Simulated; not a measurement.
## What Be3N2 (P-3m1) distorts into

Aim: this structure of Be3N2 (P-3m1) is to be tested for unstable modes, and one is followed downhill.

Calculated with an electronic-structure code; DFT PBEsol, scalar-relativistic, plane waves, PAW.

This is a report of a sequence of runs, with most program output left out.

## 1. Starting point

The structure is trigonal, space group P-3m1 (No. 164). The conventional cell has a = 2.805 Å, b = 2.805 Å, c = 4.633 Å, α = 90.00°, β = 90.00°, γ = 120.00°. Be has 6 N at 2.00 Å nearest. Be has 4 N at 1.68 to 1.84 Å nearest. Nearest to N lie 7 Be at 1.68 to 2.00 Å. Farther neighbours and most contacts between anions are not listed.

## 2. Response at finite wavevector

The cell comes from relaxations at this level that are not shown. Stability and thermal properties need the whole zone. Linear response on a 4×4×4 q mesh gives force constants as far as a supercell of that size would, and the tensors from the zone-centre run are typed in so that the long-range dipole term is interpolated apart.

File input.yaml:

```yaml
crystal:
  lattice:
    - [2.8050806161, 0.0, 0.0]
    - [-1.4025403081, 2.4292710732, 0.0]
    - [0.0, 0.0, 4.6328422625]
  atoms:
    - { symbol: Be, position: [0.0, 0.0, 0.0] }
    - { symbol: Be, position: [0.6666666667, 0.3333333333, 0.6490792928] }
    - { symbol: Be, position: [0.3333333333, 0.6666666667, 0.3509207072] }
    - { symbol: "N", position: [0.3333333333, 0.6666666667, 0.7476525402] }
    - { symbol: "N", position: [0.6666666667, 0.3333333333, 0.2523474598] }
kpoints:
  mp_grid: { grid: [12, 12, 8] }
hamiltonian:
  xc: pbesol
scf:
  occupations: { method: fixed }
output:
  eigenvalues: true
phonons:
  method: dfpt
  qmesh: [4, 4, 4]
  temperatures: { t_max: 1000, t_step: 50 }
  qpath:
    path:
      - [[0.0, 0.0, 0.0], [0.5, 0.0, 0.0], [0.33333333, 0.33333333, 0.0], [0.0, 0.0, 0.0], [0.0, 0.0, 0.5], [0.5, 0.0, 0.5], [0.33333333, 0.33333333, 0.5], [0.0, 0.0, 0.5]]
      - [[0.5, 0.0, 0.5], [0.5, 0.0, 0.0]]
      - [[0.33333333, 0.33333333, 0.5], [0.33333333, 0.33333333, 0.0]]
    npoints: 10
  non_analytic_term:
    high_frequency_dielectric_tensor: [[5.0152, 0.0, 0.0], [0.0, 5.0152, 0.0], [0.0, 0.0, 5.6089]]
    born_effective_charges:
      - { species: Be, tensor: [[2.2979, 0.0, 0.0], [0.0, 2.2979, 0.0], [0.0, 0.0, 2.5048]] }
      - { species: Be, tensor: [[1.5949, 0.0, 0.0], [0.0, 1.5949, 0.0], [0.0, 0.0, 1.6507]] }
      - { species: Be, tensor: [[1.5949, 0.0, 0.0], [0.0, 1.5949, 0.0], [0.0, 0.0, 1.6507]] }
      - { species: "N", tensor: [[-2.7439, 0.0, 0.0], [0.0, -2.7439, 0.0], [0.0, 0.0, -2.9031]] }
      - { species: "N", tensor: [[-2.7439, 0.0, 0.0], [0.0, -2.7439, 0.0], [0.0, 0.0, -2.9031]] }
    source: "zone-centre run at this cell"
```

Command:

```bash
dft run input.yaml --threads 4 --pin off --max-ram 7168MiB --backend cpu --events-out ev --progress --plain --runs-dir out
```

It took 7.4 min on 4 threads of Arm Neoverse V1, shared host; peak memory 1.4 GiB; 29 min of CPU time.

This step gave:

| Property | Result |
| --- | --- |
| gap on the k-mesh | 4.224 eV |
| volume per atom | 6.314 Å³ |
| sum-rule residual before enforcement | 3.35e-4 eV/Å² |
| lowest frequency on the path | -213.9 cm⁻¹ |
| point group | -3m |
| highest frequency on the path or at a solved wavevector | 1090 cm⁻¹ |
| highest optical mode at the zone centre (no LO-TO term) | 817.6 cm⁻¹ |
| lowest optical zone-centre mode | -90.3 cm⁻¹ |
| lowest mode on the q mesh (acoustic modes at Γ apart) | -213.9 cm⁻¹ |

Frequencies (cm⁻¹) solved at each irreducible wavevector; negative means imaginary. Frequencies by wavevector, by row:

```tsv
q in reciprocal lattice units	star	mode 1	mode 2	mode 3	mode 4	mode 13	mode 14	mode 15
0 0 0	1	-90.3	-90.3	0	0	809.1	817.6	817.6
0 0 0.25	2	-76.7	-76.7	103.6	103.6	817.6	818.5	887.4
0 0 -0.5	1	-68.6	-68.6	153.7	153.7	817.5	837.1	882.9
0 0.25 0	6	-72.2	114.4	238.3	304.1	817.5	914.5	1052
0 0.25 0.25	6	-156.3	-62.1	259.1	303.1	816.2	914.8	1059
0 0.25 -0.5	6	-206.8	-43	300	366.9	813.3	954.5	1021
0 0.25 -0.25	6	-182.9	182.7	273.2	323.6	814.7	962.3	1007
0 -0.5 0	3	79.3	142.7	308.1	318.3	817.5	929.6	943.6
0 -0.5 0.25	6	-161.8	96	291.7	381.8	813.6	894.3	1003
0 -0.5 -0.5	3	-213.9	-39.5	270.9	436.3	808.9	884.5	1036
0.25 0.25 0	6	-144.8	63.1	249.8	436.9	845.8	870.3	957.8
0.25 0.25 0.25	12	-89.7	146.9	207.6	411.6	838.9	906	961.5
0.25 0.25 -0.5	6	70.2	140.9	220.7	408.6	833.3	949.1	951
```

Interpolated from a 4×4×4 q mesh, with the LO-TO term (at Γ the limit along the path; where Γ stands inside the path, tables give the limit on arrival). Phonon branches along the path, in cm⁻¹:

```tsv
point	branch 1	branch 2	branch 3	branch 4	branch 12	branch 13	branch 14	branch 15
Γ	-90	0	0	0	809	818	818	1090
halfway	-72	114	238	304	783	818	914	1052
M	79	143	308	318	767	818	930	944
halfway	-79	-24	246	451	776	843	904	920
K	-119	128	128	467	780	858	883	883
halfway	-173	141	313	346	789	825	906	1031
Γ	-90	0	0	0	809	818	818	1090
halfway	-77	-77	104	104	818	818	818	887
A	-69	-69	154	154	818	818	837	883
halfway	-207	-43	300	367	785	813	954	1021
L	-214	-40	271	436	788	809	885	1036
halfway	-82	106	250	413	801	828	891	989
H	175	175	209	417	810	847	914	914
halfway	-125	-95	268	386	787	817	982	989
A	-69	-69	154	154	818	818	837	883
jump to L	-214	-40	271	436	788	809	885	1036
halfway	-162	96	292	382	786	814	894	1003
M	79	143	308	318	767	818	930	944
jump to H	175	175	209	417	810	847	914	914
halfway	116	154	154	444	795	854	898	898
K	-119	128	128	467	780	858	883	883
```

Symmetry leaves 13 wavevectors to solve. The lowest mode among them, the acoustic zeros apart, lies at q = (0, -0.5, -0.5) and is imaginary, 213.9i cm⁻¹, so the energy falls along it.

## 3. The mode frozen in, largest atomic shift 0 Å

The mode followed lies at Γ with frequency 90.3i cm⁻¹ and is 2-fold degenerate, one of the unstable modes though not the softest. At small amplitude the distorted cell has space group no. 8 by a symmetry search on the positions. The undistorted cell that holds it gives the zero of energy on the same k mesh.

input.yaml, the sections that differ from step 2:

```yaml
scf:
  occupations: { method: gaussian, width: 0.02 }
output:
  forces: true
  stress: true
  eigenvalues: true
# crystal, kpoints, hamiltonian: as in step 2
# phonons: removed
```

Wall time 0.91 s (4 threads); peak memory 0.33 GiB; 3.1 s of CPU time.

This step gave:

- pressure: -0.002921 GPa
- energy from the undistorted cell: 0 meV/atom

At this level the gap is 4.22 eV on the k-mesh of the self-consistent run, which can miss the band edges.

## 4. The mode frozen in, largest atomic shift 0.14 Å

The atoms are moved along the unstable eigenvector, the largest shift by 0.14 Å, with the cell fixed.

File input.yaml:

```yaml
crystal:
  lattice:
    - [2.8050806161, 0.0, 0.0]
    - [-1.4025403081, 2.4292710732, 0.0]
    - [0.0, 0.0, 4.6328422625]
  atoms:
    - { symbol: Be, position: [-0.0576304561, -0.0288152281, 0.0] }
    - { symbol: Be, position: [0.6743810856, 0.3371905428, 0.6490792928] }
    - { symbol: Be, position: [0.3410477523, 0.6705238761, 0.3509207072] }
    - { symbol: "N", position: [0.3469097134, 0.6734548567, 0.7476525402] }
    - { symbol: "N", position: [0.6802430467, 0.3401215234, 0.2523474598] }
kpoints:
  mp_grid: { grid: [12, 12, 8] }
hamiltonian:
  xc: pbesol
scf:
  occupations: { method: gaussian, width: 0.02 }
output:
  forces: true
  stress: true
  eigenvalues: true
  write_density: true
  write_potential: true
  elf: true
  volumetric_format: npy
```

The job ended after 4.8 s (4 threads; peak memory 0.45 GiB).

Numbers from this step:

```
pressure                         : 1.008 GPa
gap on the k-mesh                : 4.237 eV
energy from the undistorted cell : -0.19 meV/atom
```

The energy, extrapolated to zero smearing, is -0.19 meV/atom against the undistorted cell.

The run ends at a pressure of 1.01 GPa, with forces up to 0.082 eV/Å.

## 5. Energy along the mode, all amplitudes (two of the runs are shown above)

An imaginary frequency means negative curvature, so the energy should fall and then rise again as anharmonic terms take over.

Numbers from this step:

```
depth at the lowest point sampled  : 0.19 meV/atom
largest atomic shift at that point : 0.14 Å
```

The energy from the parent by largest atomic shift:

```tsv
largest atomic shift (Å)	energy from the parent (meV/atom)
0.000	0
0.040	-0.049
0.080	-0.161
0.140	-0.19
0.220	1.11
0.320	8.30
```

Displacement at unit largest shift by atom:

```tsv
atom	x (Å)	y (Å)	z (Å)	size
Be1	-0.866	-0.500	0.000	1.000
Be2	0.116	0.067	0.000	0.134
Be3	0.116	0.067	0.000	0.134
N4	0.204	0.118	0.000	0.236
N5	0.204	0.118	0.000	0.236
```

The lowest of the steps tried is at 0.14 Å, 0.19 meV/atom below the parent; the bottom of the well need not coincide with a step.

## 6. Relaxing from the distorted cell

Starting from the lowest point found, all atoms and the cell are let go, so that strain and other modes of the same symmetry can join in.

input.yaml, as its differences from that of step 4:

```diff
@@ -16,3 +16,3 @@
 scf:
-  occupations: { method: gaussian, width: 0.02 }
+  occupations: { method: fixed }
 output:
@@ -21,5 +21,6 @@
   eigenvalues: true
-  write_density: true
-  write_potential: true
-  elf: true
-  volumetric_format: npy
+relax:
+  adjacent_minimum: "off"
+  f_tol: 0.002
+  max_steps: 120
+  cell: { stress_tol: 0.03 }
```

It took 2.3 min on 4 threads; peak memory 0.49 GiB.

Relaxation path (22 of 28):

```tsv
step	energy less that of the first step (eV)	largest force component (eV/Å)	pressure (GPa)	volume (Å³)
1	0.0000	0.0687	1.01	31.57
2	-0.0009	0.0320	0.50	31.65
4	-0.0013	0.0255	-0.31	31.76
5	-0.0017	0.0299	-0.40	31.78
6	-0.0021	0.0450	-0.22	31.77
7	-0.0028	0.0339	-0.29	31.83
9	-0.0035	0.0007	0.00	31.87
10	-0.0034	0.0031	0.02	31.88
11	-0.0034	0.0023	0.01	31.89
13	-0.0793	0.3762	3.91	32.82
14	-0.2214	0.4111	-0.60	33.90
15	-0.3913	0.9007	0.60	34.06
16	-0.5196	0.7532	-2.33	33.97
18	-0.5606	0.3577	4.76	32.86
19	-0.5967	0.0950	0.62	33.28
20	-0.5967	0.0536	-0.16	33.37
22*	-0.6922	0.0042	2.69	33.36
23	-0.7027	0.0119	0.16	33.74
24	-0.7027	0.0011	-0.01	33.76
25	-0.7027	0.0001	0.00	33.76
27	-0.7043	0.0002	0.00	33.78
28*	-0.7044	0.0001	0.00	33.78
```

Relaxation steps marked * repeat the geometry before them on a plane-wave basis chosen anew for their cell, so energy and pressure can jump there. Other such steps can lie between the rows shown. Relaxation step 17 was tried and not accepted.

Forces are held to the 2 operations that the run works with; a distortion that breaks them can't arise in this run.

```tsv
cell as run	before	after	change
a (Å)	2.805	2.835	+1.1 %
b (Å)	2.805	2.835	+1.1 %
c (Å)	4.633	5.121	+10.5 %
β (°)	90.00	106.07	+17.9 %
volume (Å³/atom)	6.31	6.76	+7.0 %
```

The atoms that moved most (Å, as changes of fractional coordinates times the final cell):

```tsv
atom	dx	dy	dz	length
Be1	-0.412	-0.238	0.308	0.567
N4	0.421	0.243	-0.290	0.566
Be2	0.340	0.196	0.035	0.394
N5	-0.265	-0.153	-0.114	0.327
Be3	-0.085	-0.049	0.061	0.115
```

The relaxed structure:

```
Be N
1.0
     2.80440   -0.01771   -0.41539
    -1.41754    2.45525    0.00000
    -0.68605   -0.39609    5.05933
Be N
3 2
Cartesian
  -0.5324 -0.3074 0.3323
  1.3083 0.7553 3.0388
  -0.3195 1.4524 1.6943
  -0.0736 1.5943 3.3484
  0.9874 0.5700 0.8802
```

This step gave:

```
pressure          : 0.002607 GPa
gap on the k-mesh : 2.661 eV
volume per atom   : 6.755 Å³
```

The distorted start has space group Cm; the relaxation ends in R3m.

## 7. The new phase in its own primitive cell

The relaxed structure is symmetrised, reduced to its primitive cell and relaxed tightly, as its phonons need.

File input.yaml:

```yaml
crystal:
  lattice:
    - [1.4175337693, 0.8184135033, 4.8523704506]
    - [-1.4175337693, 0.8184135033, 4.8523704506]
    - [0.0, -1.6368270065, 4.8523704506]
  atoms:
    - { symbol: Be, position: [0.2850397335, 0.2850397335, 0.2850397335] }
    - { symbol: Be, position: [0.8263142264, 0.8263142264, 0.8263142264] }
    - { symbol: Be, position: [0.056288403, 0.056288403, 0.056288403] }
    - { symbol: "N", position: [0.1715778777, 0.1715778777, 0.1715778777] }
    - { symbol: "N", position: [0.6758606855, 0.6758606855, 0.6758606855] }
kpoints:
  mp_grid: { grid: [9, 9, 9] }
hamiltonian:
  xc: pbesol
scf:
  occupations: { method: fixed }
output:
  forces: true
  stress: true
  eigenvalues: true
relax:
  adjacent_minimum: "off"
  f_tol: 0.001
  max_steps: 60
  cell: { stress_tol: 0.01 }
```

It took 3.4 s on 4 threads; peak memory 0.36 GiB; 13 s of CPU time.

Little changed from the start: no atom moved by 0.005 Å and no cell edge by 0.1 %.

Numbers from this step:

- pressure: 9.47e-4 GPa
- gap on the k-mesh: 2.850 eV
- direct gap on mesh: 4.001 eV

The largest force component left is 0.17 meV/Å and the pressure is 0.001 GPa, within the tolerances set. The cell now holds 6.76 Å³/atom.

## 8. Modes of the new phase, k-mesh 9×9×9

A relaxed structure may still be a saddle point, so its zone-centre modes are computed. The response to a homogeneous field gives the Born charges and the dielectric tensor, and its change with displacement the Raman tensors.

input.yaml, as its differences from that of step 7:

```diff
@@ -18,9 +18,7 @@
 output:
-  forces: true
-  stress: true
   eigenvalues: true
-relax:
-  adjacent_minimum: "off"
-  f_tol: 0.001
-  max_steps: 60
-  cell: { stress_tol: 0.01 }
+phonons:
+  method: dfpt
+  dielectric: true
+  rigid_motions: translations
+  raman: true
```

Elapsed: 3 min, on 4 threads; peak memory 1.3 GiB; 12 min of CPU time.

Numbers from this step:

- sum-rule residual before enforcement: 2.98e-4 eV/Å²
- miss of the charge sum rule: 0.002417 e
- estimated error of the dielectric tensor: 0.01487
- estimated error of the Born charges: 0.01074 e
- point group: 3m
- highest optical mode at the zone centre (no LO-TO term): 938.2 cm⁻¹
- lowest optical zone-centre mode: 354.7 cm⁻¹
- mean high-frequency dielectric constant: 4.801
- largest Born charge (third of the trace): -2.741 e
- mean static dielectric constant: 13.14
- top of the zone-centre spectrum with the field: 1103 cm⁻¹

Without the LO-TO term. Patterns of degenerate modes are one choice out of their space. Modes at Γ, with each element's share of the kinetic energy:

```tsv
mode	frequency (cm⁻¹)	symmetry	Be %	N %
1	0.0	acoustic	49	51
2	0.0	acoustic	49	51
3	0.0	acoustic	49	51
4	354.7	E	41	59
5	354.7	E	41	59
6	401.6	A1	61	39
7	471.3	E	72	28
8	471.3	E	72	28
9	595.5	E	76	24
10	595.5	E	76	24
11	705.1	A1	69	31
12	840.6	A1	22	78
13	928.0	A1	99	1
14	938.2	E	62	38
15	938.2	E	62	38
```

Displacements in mode 5 (354.7 cm⁻¹), the largest set to 1:
```
Be1 -0.79 -0.12  0.00
Be2  0.97  0.15  0.00
Be3 -0.48 -0.08  0.00
N4   1.00  0.16  0.00
N5  -0.81 -0.13  0.00
```

Displacements in mode 11 (705.1 cm⁻¹), the largest set to 1:
```
Be1  0.00  0.00 -0.88
Be2  0.00  0.00  0.84
Be3  0.00  0.00 -1.00
N4   0.00  0.00 -0.16
N5   0.00  0.00  0.83
```

Optical modes at the zone centre, without and with the macroscopic field of the longitudinal modes; each column is sorted by frequency, so a row need not hold one and the same mode. Modes with and without the field, by row:

```tsv
rank among optical modes	no field (cm⁻¹)	q along (1, 0, 0) (cm⁻¹)	q along (0, 0, 1) (cm⁻¹)
1	354.7	354.7	354.7
2	354.7	355.1	354.7
3	401.6	401.6	471.3
4	471.3	471.3	471.3
5	471.3	520.1	507.8
6	595.5	595.5	595.5
7	595.5	705.1	595.5
8	705.1	746.1	743.8
9	840.6	840.6	924
10	928	928	938.2
11	938.2	938.2	938.2
12	938.2	1103	1079
```

Born charge (rows field, columns displacement) (e), principal values of the symmetric part by kind of site:

```tsv
atom	atoms with these values	low	middle	high	mean
Be1	1	1.71	1.71	2.17	1.86
Be2	1	1.58	1.66	1.66	1.63
Be3	1	1.62	1.67	1.67	1.65
N4	1	-2.93	-2.14	-2.14	-2.40
N5	1	-2.89	-2.89	-2.44	-2.74
```

In full for Be1:

```
1.71 0.00 0.00
0.00 1.71 0.00
0.00 0.00 2.17
```

High-frequency dielectric tensor:

```
4.63 0.00 0.00
0.00 4.63 0.00
0.00 0.00 5.15
```

Static dielectric tensor (ions relaxed, fixed cell):

```
12.24  0.00  0.00
 0.00 12.24  0.00
 0.00  0.00 14.95
```

Transverse modes. Lines of the infrared spectrum (strongest = 100):

```tsv
position (cm⁻¹)	label	relative intensity
355	E	0.5
402	A1	54
471	E	88
596	E	100
705	A1	33
841	A1	70
928	A1	2.8
938	E	91
```

Activity x (w_L - w)^4 (n + 1)/w, 532 nm, 300 K; modes without the macroscopic field alone. Lines of the Raman spectrum (strongest = 100):

```tsv
position (cm⁻¹)	label	relative intensity
355	E	91
402	A1	100
471	E	22
596	E	19
705	A1	37
841	A1	19
928	A1	64
938	E	5.6
```

Before it was imposed, the acoustic sum rule was missed by 3.0e-4 eV/Å² and the charge sum rule by 0.0024 e. Small misses are needed for a sound result but don't prove that mesh and cutoff are converged. The lowest optical mode is real, 355 cm⁻¹.

## 9. Outcome

| Quantity | Value |
| --- | --- |
| unstable mode of the parent | q = (0, 0, 0), 90i cm⁻¹ |
| depth at the lowest point sampled | 0.19 meV/atom |
| largest atomic shift at that point | 0.14 Å |
| space group reached (within 0.01 Å) | R3m |
| energy gained over the parent (first relaxation, on the mesh of the frozen mode) | 141 meV/atom |
| volume per atom, phase reached | 6.76 Å³ |
| gap on the k-mesh, phase reached | 2.85 eV |
| lowest optical zone-centre mode, phase reached | 355 cm⁻¹ |
| highest optical mode at the zone centre (no LO-TO term), phase reached | 938 cm⁻¹ |

What this shows: Along this mode the structure falls into R3m, 141 meV/atom below the parent. At the parent's cell the well is 0.19 meV/atom deep on the steps tried, with its lowest point at a shift of 0.14 Å. Relaxing atoms and cell changes the gain by +140.88 meV/atom against the lowest step (energies at zero smearing). Most of the total comes from this relaxation. The new phase has no imaginary mode at the zone centre of its cell; other wavevectors were not checked. How so shallow a well moves with the k mesh was not tested. Of the 4 patterns followed to their end from this parent, this one reaches the lowest energy. Each path keeps the symmetry of its pattern, so a lower phase may lie along a pattern not tried. The program warns that the interpolation holds no quadrupole term, so branches close to Γ can be off in this crystal.

[Logs are printed without paths, hosts, clocks, repeated set-up lines and the standing remarks that a program may print on its own settings, such as how far it seeks lower states.]

[Hosts, paths, dates, database ids (printed as entryN), source tags and the programs' standing remarks are cut or masked in the printed files.]
